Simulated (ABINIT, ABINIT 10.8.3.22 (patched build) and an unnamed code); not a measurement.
# NaCl (Fm-3m): Bethe-Salpeter spectra with ABINIT

Aim: the absorption spectrum of NaCl (Fm-3m) with electron-hole interaction, and what each part of the kernel does.

Method: PBE and many-body steps on it, plane waves, in ABINIT 10.8.3.22 (patched build) and the unnamed code.

Most raw output is cut from this account.

The database entry behind the starting cell differs from later determinations by our own check (an axis about 0.4 % short against later determinations), so it need not match the best structure at ambient conditions.

## (1) Set-up

The structure is cubic, space group Fm-3m (No. 225). The conventional cell has a = 5.620 Å, b = 5.620 Å, c = 5.620 Å, α = 90.00°, β = 90.00°, γ = 90.00°. Nearest to Na lie 6 Cl at 2.81 Å. Cl has 6 Na at 2.81 Å nearest. Farther neighbours and most contacts between anions are not listed.

The cell and positions come from the Crystallography Open Database and are kept as given unless a step says otherwise.

## (2) Empty states on the mesh, 4×4×4 mesh, 33 bands

This step: ABINIT 10.8.3.22 (patched build); DFT, PBE, plane waves, norm-conserving pseudopotentials.

The sums over transitions need many empty states on a uniform mesh; this step solves for them.

run.abi reads:

```
acell 3*1.0 Angstrom
rprim 
  0.000000000000 2.810000000000 2.810000000000
  2.810000000000 0.000000000000 2.810000000000
  2.810000000000 2.810000000000 0.000000000000
ntypat 2
znucl 11 17
natom 2
typat 1 2
xred 
  0.000000000000 0.000000000000 0.000000000000
  0.500000000000 0.500000000000 0.500000000000
pp_dirpath "pseudos"
pseudos "Na.upf, Cl.upf"
ecut 38
ngkpt 4 4 4
nshiftk 1
shiftk 0 0 0
kptopt 1
chksymbreak 0
iscf -2
irdden 1
istwfk *1
nband 33
nbdbuf 4
tolwfr 1e-09
nstep 60
prtvol 0
indata_prefix "in"
outdata_prefix "out"
tmpdata_prefix "tmp"
```

Launch:

```sh
abinit run.abi > log
```

Numbers from this step:

| Property | Result |
| --- | --- |
| gap | 5.150 eV |
| k of the valence top | 0, 0, 0 |
| k of the conduction bottom | 0, 0, 0 |
| least direct gap | 5.150 eV |
| k points computed | 8 |
| lowest point of the top converged band, above the valence top | 31.76 eV |

On this mesh the gap is 5.150 eV.

The density comes from a self-consistent run that is not shown.

## (3) Screening, 4×4×4 mesh, 29 bands, screening to 98 eV

The RPA dielectric matrix is built and inverted for each q.

This step: RPA screening on PBE, plane waves, norm-conserving pseudopotentials.

run.abi, as its differences from that of step 2:

```diff
@@ -20,10 +20,11 @@
 chksymbreak 0
-iscf -2
-irdden 1
 istwfk *1
-nband 33
-nbdbuf 4
-tolwfr 1e-09
-nstep 60
-prtvol 0
+occopt 1
+irdwfk 1
+optdriver 3
+nband 29
+ecuteps 3.6
+inclvkb 2
+awtr 1
+symchi 1
 indata_prefix "in"
```

Launch:

```sh
abinit run.abi > log
```

This step gave:

```
ε∞ with local fields, on this mesh, along the program's q direction : 2.351
the same without local fields                                       : 2.767
plasma frequency                                                    : 22.30 eV
plane waves in the screening matrix                                 : 113
```

Local fields lower ε∞ by 15 %. On a Γ-centred mesh this coarse the value itself is usually too large, while a short band sum pulls it down.

## (4) Self-energy, 4×4×4 mesh, 29 bands, screening to 98 eV

The self-energy is evaluated for the states that the input lists, and the levels follow from it, in one-shot runs by the linearised quasiparticle equation.

This step: G0W0 on PBE, plane waves, norm-conserving pseudopotentials.

run.abi, as its differences from that of step 3:

```diff
@@ -23,8 +23,15 @@
 irdwfk 1
-optdriver 3
+optdriver 4
 nband 29
+gwcalctyp 0
+ecutsigx 38
+symsigma 1
+nkptgw 1
+kptgw 
+  0.0000000000 0.0000000000 0.0000000000
+bdgw 
+  6 12
 ecuteps 3.6
-inclvkb 2
-awtr 1
-symchi 1
+irdscr 1
+ppmodel 1
 indata_prefix "in"
```

Launch:

```sh
abinit run.abi > log
```

This step gave:

```yaml
g0w0_gap_on_the_points_computed: 7.918 eV
starting_gap_on_the_mesh: 5.150 eV
k_of_the_valence_top: 0, 0, 0
k_of_the_conduction_bottom: 0, 0, 0
least_direct_g0w0_gap_on_the_computed_points: 7.918 eV
```

The gap on the mesh goes from 5.15 eV to 7.92 eV, a correction of +2.77 eV.

The gap opens by 2.768 eV; the next steps shift the empty bands rigidly by 2.768 eV.

## (5) Excitons

Light makes an electron and a hole together. The Bethe-Salpeter equation adds their screened attraction and their exchange, in a window of bands around the gap.

This step: Bethe-Salpeter equation on PBE with a scissors shift, plane waves, norm-conserving pseudopotentials.

run.abi, as its differences from that of step 4:

```diff
@@ -23,15 +23,17 @@
 irdwfk 1
-optdriver 4
-nband 29
-gwcalctyp 0
-ecutsigx 38
-symsigma 1
-nkptgw 1
-kptgw 
-  0.0000000000 0.0000000000 0.0000000000
-bdgw 
-  6 12
+optdriver 99
+bs_calctype 1
+mbpt_sciss 2.768 eV
+bs_loband 6
+nband 11
+bs_exchange_term 1
+bs_coulomb_term 11
+bs_coupling 0
+bs_algorithm 1
+bs_freq_mesh 0 14 0.1 eV
+zcut 0.15 eV
 ecuteps 3.6
+ecutwfn 19
+inclvkb 2
 irdscr 1
-ppmodel 1
 indata_prefix "in"
```

Launch:

```sh
abinit run.abi > log
```

This step gave:

```
direct gap of the transition levels                            : 7.918 eV
transitions in the window                                      : 576
first strong exciton (over a fiftieth of the strongest listed) : 6.602 eV
lowest state                                                   : 6.602 eV
binding of the lowest state below the direct gap               : 1.316 eV
Coulomb term of one mesh cell                                  : 1.228 eV
```

The binding is 1.1 times the screened Coulomb term of one mesh cell (1.23 eV), so it is not shown settled.

The lowest state lies at 6.602 eV, 1.316 eV under the direct gap.

Lines within 3 meV are set at the lowest of them, and the highest group, which the list may cut short, is left out. Exciton lines, with heights relative to the strongest:

```tsv
position (eV)	lines merged	oscillator strength, relative
6.602	1	52
6.606	2	98
7.842	1	100
7.862	1	94
7.868	1	93
8.267	1	0.0
8.271	2	0.0
8.284	1	0.0
8.289	1	0.0
8.350	1	0.0
8.357	2	0.0
```

The ε₂ has structure finer than the step of the table below, so its rows give means over 0.5 eV, whole bins alone (the curve runs from 0 to 13.9 eV). Peaks (eV: height): BSE 6.60: 4.13, 7.90: 7.20, 10.00: 4.44, 12.70: 5.37; no electron-hole interaction 9.50: 3.57, 10.30: 3.52, 11.40: 9.32, 12.80: 4.59, 13.70: 5.93; Kohn-Sham, no shift 6.80: 3.54, 7.50: 3.60, 8.60: 9.29, 10.10: 4.76, 10.90: 5.91.

Mean over the three Cartesian directions of q; broadening 0.15 eV; transition window only. Limits: finite bands, cutoff and mesh; coarse k mesh; exciton not shown settled in the k mesh. The ε₂ by photon energy; means over each step:

```tsv
photon energy (eV)	BSE	no electron-hole interaction	Kohn-Sham, no shift
0.5	0.00226	0.00114	0.00281
1.0	0.00464	0.00232	0.00575
1.5	0.00722	0.00355	0.00903
2.0	0.0102	0.00489	0.0129
2.5	0.0138	0.00635	0.0177
3.0	0.0183	0.00804	0.0242
3.5	0.0243	0.00999	0.0340
4.0	0.0329	0.0123	0.0521
4.5	0.0463	0.0152	0.108
5.0	0.0704	0.0190	0.598
5.5	0.126	0.0240	0.352
6.0	0.356	0.0314	0.274
6.5	2.39	0.0436	1.44
7.0	1.04	0.0708	1.94
7.5	1.94	0.225	2.56
8.0	4.21	0.676	1.70
8.5	0.858	0.230	5.90
9.0	1.72	0.471	2.92
9.5	1.98	2.35	2.25
10.0	3.62	1.89	3.57
10.5	1.75	2.05	3.71
11.0	1.51	2.90	4.90
11.5	1.87	5.80	2.23
12.0	2.63	2.32	0.806
12.5	4.32	2.41	0.227
13.0	3.56	3.93	0.127
13.5	1.21	4.49	0.0759
```

## (6) Triplet (no exchange term)

run.abi, as its differences from that of step 5:

```diff
@@ -27,4 +27,4 @@
 bs_loband 6
-nband 11
-bs_exchange_term 1
+nband 10
+bs_exchange_term 0
 bs_coulomb_term 11
@@ -32,3 +32,3 @@
 bs_algorithm 1
-bs_freq_mesh 0 14 0.1 eV
+bs_freq_mesh 0 12 0.1 eV
 zcut 0.15 eV
```

Launch:

```sh
abinit run.abi > log
```

The lowest triplet lies at 6.559 eV; without spin-orbit coupling triplets are dark, so no spectrum is read.

## (7) Beyond Tamm-Dancoff

run.abi, as its differences from that of step 6:

```diff
@@ -28,5 +28,5 @@
 nband 10
-bs_exchange_term 0
+bs_exchange_term 1
 bs_coulomb_term 11
-bs_coupling 0
+bs_coupling 1
 bs_algorithm 1
```

Launch:

```sh
abinit run.abi > log
```

This step gave:

* direct gap of the transition levels: 7.918 eV
* transitions in the window: 384
* lowest state: 6.61 eV
* binding of the lowest state below the direct gap: 1.308 eV
* Coulomb term of one mesh cell: 1.228 eV

The binding is 1.1 times the screened Coulomb term of one mesh cell (1.23 eV), so it is not shown settled.

The lowest state lies at 6.610 eV, 1.308 eV under the direct gap.

The ε₂ has structure finer than the step of the table below, so its rows give means over 0.5 eV, whole bins alone (the curve runs from 0 to 11.9 eV). Peaks (eV: height): BSE 6.60: 3.83, 7.90: 7.04, 10.00: 4.33, 11.70: 3.14; no electron-hole interaction 9.50: 3.56, 10.30: 3.50, 11.40: 9.28; Kohn-Sham, no shift 6.80: 3.53, 7.50: 3.58, 8.60: 9.25, 10.10: 3.90.

Mean over the three Cartesian directions of q; broadening 0.15 eV; transition window only. Limits: finite bands, cutoff and mesh; coarse k mesh; exciton not shown settled in the k mesh. Table of ε₂ by photon energy; means over each step:

```tsv
photon energy (eV)	BSE	no electron-hole interaction	Kohn-Sham, no shift
0.5	0.00197	0.00100	0.00250
1.0	0.00401	0.002	0.00513
1.5	0.00627	0.00308	0.00809
2.0	0.00886	0.00425	0.0116
2.5	0.0120	0.00553	0.0160
3.0	0.0160	0.00702	0.0221
3.5	0.0214	0.00876	0.0314
4.0	0.0291	0.0108	0.0488
4.5	0.0412	0.0135	0.104
5.0	0.0631	0.0169	0.593
5.5	0.114	0.0216	0.346
6.0	0.323	0.0285	0.266
6.5	2.20	0.0402	1.43
7.0	0.970	0.0668	1.93
7.5	1.65	0.220	2.54
8.0	4.04	0.670	1.68
8.5	0.812	0.223	5.86
9.0	1.61	0.462	2.86
9.5	1.79	2.34	2.12
10.0	3.48	1.88	2.89
10.5	1.64	2.03	1.90
11.0	1.42	2.87	2.08
11.5	1.90	5.76	0.579
```

## (8) RPA with local fields (no direct term)

run.abi, as its differences from that of step 7:

```diff
@@ -27,8 +27,8 @@
 bs_loband 6
-nband 10
+nband 11
 bs_exchange_term 1
-bs_coulomb_term 11
-bs_coupling 1
-bs_algorithm 1
-bs_freq_mesh 0 12 0.1 eV
+bs_coulomb_term 0
+bs_coupling 0
+bs_algorithm 2
+bs_freq_mesh 0 14 0.1 eV
 zcut 0.15 eV
@@ -38,2 +38,4 @@
 irdscr 1
+bs_haydock_niter 300
+bs_haydock_tol -0.02 0
 indata_prefix "in"
```

Launch:

```sh
abinit run.abi > log
```

Numbers from this step:

```
direct gap of the transition levels : 7.918 eV
transitions in the window           : 576
```

The ε₂ has structure finer than the step of the table below, so its rows give means over 0.5 eV, whole bins alone (the curve runs from 0 to 13.9 eV). Peaks (eV: height): BSE 7.90: 1.02, 9.60: 3.10, 10.30: 3.24, 11.50: 6.93; no electron-hole interaction 9.50: 3.57, 10.30: 3.52, 11.40: 9.32, 12.80: 4.59, 13.70: 5.93; Kohn-Sham, no shift 6.80: 3.54, 7.50: 3.60, 8.60: 9.29, 10.10: 4.76, 10.90: 5.91.

Mean over the three Cartesian directions of q; broadening 0.15 eV; transition window only. Limits: finite bands, cutoff and mesh; coarse k mesh. ε₂ against photon energy; means over each step:

```tsv
photon energy (eV)	BSE	no electron-hole interaction	Kohn-Sham, no shift
0.5	0.00100	0.00114	0.00281
1.0	0.00201	0.00232	0.00575
1.5	0.00312	0.00355	0.00903
2.0	0.00428	0.00489	0.0129
2.5	0.00555	0.00635	0.0177
3.0	0.00701	0.00804	0.0242
3.5	0.00870	0.00999	0.0340
4.0	0.0107	0.0123	0.0521
4.5	0.0132	0.0152	0.108
5.0	0.0164	0.0190	0.598
5.5	0.0208	0.0240	0.352
6.0	0.0272	0.0314	0.274
6.5	0.0380	0.0436	1.44
7.0	0.0625	0.0708	1.94
7.5	0.203	0.225	2.56
8.0	0.652	0.676	1.70
8.5	0.204	0.230	5.90
9.0	0.372	0.471	2.92
9.5	2.01	2.35	2.25
10.0	1.59	1.89	3.57
10.5	1.93	2.05	3.71
11.0	1.74	2.90	4.90
11.5	4.82	5.80	2.23
12.0	1.89	2.32	0.806
12.5	0.976	2.41	0.227
13.0	1.40	3.93	0.127
13.5	1.34	4.49	0.0759
```

## (9) Dielectric constant by perturbation theory

This step: unnamed code; DFT, PBE, linear response to an electric field, plane waves, PAW.

ε∞ sets how strongly the crystal screens. Perturbation theory gives it with local fields and without a sum over empty bands.

input.yaml reads:

```yaml
crystal:
  lattice:
    - [0.0, 2.81, 2.81]
    - [2.81, 0.0, 2.81]
    - [2.81, 2.81, 0.0]
  atoms:
    - { symbol: Na, position: [0.0, 0.0, 0.0] }
    - { symbol: Cl, position: [0.5, 0.5, 0.5] }
kpoints:
  mp_grid: { grid: [6, 6, 6] }
hamiltonian:
  xc: pbe
scf:
  occupations: { method: fixed }
dielectric: {}
```

Launch:

```sh
dft run input.yaml --threads 1 --pin off --max-ram 1382MiB --backend cpu --events-out ev --progress --plain --runs-dir out
```

It took 26 s on 1 thread; peak memory 0.34 GiB.

The field response gives a mean ε∞ of 2.51, which the model screening below takes as its input.

## (10) Model screening

This step: ABINIT 10.8.3.22 (patched build); Bethe-Salpeter equation on PBE with a scissors shift, plane waves, norm-conserving pseudopotentials.

run.abi, as its differences from that of step 8:

```diff
@@ -29,3 +29,3 @@
 bs_exchange_term 1
-bs_coulomb_term 0
+bs_coulomb_term 21
 bs_coupling 0
@@ -37,3 +37,4 @@
 inclvkb 2
-irdscr 1
+mdf_epsinf 2.51
+irdden 1
 bs_haydock_niter 300
```

Launch:

```sh
abinit run.abi > log
```

This step gave:

```
direct gap of the transition levels : 7.918 eV
transitions in the window           : 576
Coulomb term of one mesh cell       : 1.149 eV
```

The ε₂ has structure finer than the step of the table below, so its rows give means over 0.5 eV, whole bins alone (the curve runs from 0 to 13.9 eV). Peaks (eV: height): BSE 6.70: 3.19, 8.00: 7.08, 9.10: 2.26, 10.10: 4.72, 12.90: 5.74; no electron-hole interaction 9.50: 3.57, 10.30: 3.52, 11.40: 9.32, 12.80: 4.59, 13.70: 5.93; Kohn-Sham, no shift 6.80: 3.54, 7.50: 3.60, 8.60: 9.29, 10.10: 4.76, 10.90: 5.91.

Mean over the three Cartesian directions of q; broadening 0.15 eV; transition window only. Limits: finite bands, cutoff and mesh; coarse k mesh; exciton not shown settled in the k mesh. Table of ε₂ by photon energy; means over each step:

```tsv
photon energy (eV)	BSE	no electron-hole interaction	Kohn-Sham, no shift
0.5	0.00204	0.00114	0.00281
1.0	0.00418	0.00232	0.00575
1.5	0.00650	0.00355	0.00903
2.0	0.00913	0.00489	0.0129
2.5	0.0122	0.00635	0.0177
3.0	0.0161	0.00804	0.0242
3.5	0.0211	0.00999	0.0340
4.0	0.0281	0.0123	0.0521
4.5	0.0386	0.0152	0.108
5.0	0.0563	0.0190	0.598
5.5	0.0930	0.0240	0.352
6.0	0.213	0.0314	0.274
6.5	1.43	0.0436	1.44
7.0	1.28	0.0708	1.94
7.5	0.871	0.225	2.56
8.0	4.67	0.676	1.70
8.5	1.35	0.230	5.90
9.0	1.78	0.471	2.92
9.5	1.65	2.35	2.25
10.0	3.67	1.89	3.57
10.5	1.94	2.05	3.71
11.0	1.54	2.90	4.90
11.5	1.59	5.80	2.23
12.0	2.59	2.32	0.806
12.5	3.84	2.41	0.227
13.0	4.58	3.93	0.127
13.5	1.82	4.49	0.0759
```

## (11) Empty states on the mesh, 4×4×4 mesh, 22 bands

This step: DFT, PBE, plane waves, norm-conserving pseudopotentials.

run.abi reads:

```
acell 3*1.0 Angstrom
rprim 
  0.000000000000 2.810000000000 2.810000000000
  2.810000000000 0.000000000000 2.810000000000
  2.810000000000 2.810000000000 0.000000000000
ntypat 2
znucl 11 17
natom 2
typat 1 2
xred 
  0.000000000000 0.000000000000 0.000000000000
  0.500000000000 0.500000000000 0.500000000000
pp_dirpath "pseudos"
pseudos "Na.upf, Cl.upf"
ecut 38
ngkpt 4 4 4
nshiftk 1
shiftk 0.11 0.21 0.31
kptopt 3
chksymbreak 0
iscf -2
irdden 1
istwfk *1
nband 22
nbdbuf 4
tolwfr 1e-09
nstep 60
prtvol 0
indata_prefix "in"
outdata_prefix "out"
tmpdata_prefix "tmp"
```

Launch:

```sh
abinit run.abi > log
```

Numbers from this step:

```
gap                                                           : 5.316 eV
k of the valence top                                          : 0.0275, 0.0525, 0.0775
k of the conduction bottom                                    : 0.0275, 0.0525, 0.0775
least direct gap                                              : 5.316 eV
k points computed                                             : 64
lowest point of the top converged band, above the valence top : 17.52 eV
```

On this mesh the gap is 5.316 eV.

[end of part 1 of 2]

[Paths, hosts, dates, memory and timing lines, banners, echoed tables and standing remarks are left out of the program output.]

[Logs are printed without paths, hosts, clocks, repeated set-up lines and the standing remarks that a program may print on its own settings, such as how far it seeks lower states.]

[Runs of the session that timed out or met a known fault of the program may be left out.]

[Hosts, paths, dates, database ids (printed as entryN), source tags and the programs' standing remarks are cut or masked in the printed files.]

[G0W0 gaps are taken among the corrected bands and points alone; a level outside them can change the order at an edge.]

[Where the unnamed code stands beside ABINIT at settings called matched, ABINIT's density can come from a denser mesh and the files from another edition; pairs whose starting gaps differed by over 0.03 eV were left out, so agreement reads better than it is.]
